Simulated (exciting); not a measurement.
The Se K edge of atom 1 in BeSe, space group F-43m, with 4 Be at 2.20 Å (tetrahedral, site symmetry -43m), was computed at 2 levels: exchange and screened direct term (singlet BSE) and independent particles. Common settings: exciting, all-electron LAPW+lo, LDA, 5×5×5 shifted k points, 14 conduction bands, |G+q| up to 3 bohr⁻¹, full RPA screening with nempty = 34, Lorentzian half width 1.17 eV.

Energy from the Kohn–Sham onset, core level to the lowest empty state found on the meshes used; all runs on one relative scale:

```tsv
E (eV)	run 1	run 2
-8.0	0.05	0.08
-7.5	0.05	0.09
-7.0	0.06	0.10
-6.5	0.06	0.10
-6.0	0.07	0.12
-5.5	0.07	0.13
-5.0	0.08	0.14
-4.5	0.09	0.16
-4.0	0.10	0.19
-3.5	0.11	0.22
-3.0	0.12	0.25
-2.5	0.14	0.30
-2.0	0.15	0.37
-1.5	0.18	0.46
-1.0	0.21	0.60
-0.5	0.26	0.81
0.0	0.32	1.12
0.5	0.40	1.54
1.0	0.51	2.01
1.5	0.67	2.46
2.0	0.86	2.80
2.5	1.09	2.97
3.0	1.35	2.93
3.5	1.60	2.81
4.0	1.77	2.68
4.5	1.89	2.56
5.0	1.99	2.44
5.5	2.09	2.31
6.0	2.16	2.19
6.5	2.19	2.06
7.0	2.18	1.96
7.5	2.13	1.90
8.0	2.06	1.85
8.5	2.02	1.81
9.0	2.00	1.75
9.5	1.98	1.67
10.0	1.95	1.59
10.5	1.91	1.54
11.0	1.88	1.52
11.5	1.89	1.50
12.0	1.94	1.45
12.5	2.00	1.35
13.0	2.04	1.22
13.5	1.95	1.09
14.0	1.73	1.00
14.5	1.52	0.95
15.0	1.37	0.89
15.5	1.26	0.84
16.0	1.16	0.81
16.5	1.10	0.82
17.0	1.08	0.83
17.5	1.10	0.85
18.0	1.13	0.86
18.5	1.16	0.87
```

The database entry behind the starting cell differs from later determinations by our own check (about 1.3 % short), so it need not match the best structure at ambient conditions.

Which run is which, and why?

Run 1: independent particles; highest local maximum in the window at 6.7 eV. Run 2: exchange and screened direct term (singlet BSE); highest local maximum in the window at 2.7 eV. The attractive direct term pulls weight down: the curves pass 0.45 at 0.8 and -1.6 eV in the order of the runs. Fine structure above the first lines is partly noise of the 125-point mesh.

Measured cost of this study's runs, whether or not they are used above (exciting, LDA, LAPW, BeSe, 2 atoms, k-mesh 5×5×5), on shared hosts:

| run | empty bands | hardware | runs | wall time |
| --- | --- | --- | --- | --- |
| SCF | – | 2 MPI ranks of Intel Xeon Platinum 8375C at 2.90GHz (Ice Lake) | 2 | 12 s each |
| core-level BSE | 14 | 2 MPI ranks of Intel Xeon Platinum 8375C at 2.90GHz (Ice Lake) | 1 | 18 min |
| independent-particle core spectrum, from stored matrix elements | 14 | 2 threads of Intel Xeon Platinum 8375C at 2.90GHz (Ice Lake) | 1 | 1.5 s |

Each time is that of one step. Some steps read the files of earlier runs, which need not all be listed here.

[Banner, clock and machine lines of the logs are left out without a mark of their own.]

[Logs are printed without paths, hosts, clocks, repeated set-up lines and the standing remarks that a program may print on its own settings, such as how far it seeks lower states.]

[Hosts, paths, dates, database ids (printed as entryN), source tags and the programs' standing remarks are cut or masked in the printed files.]
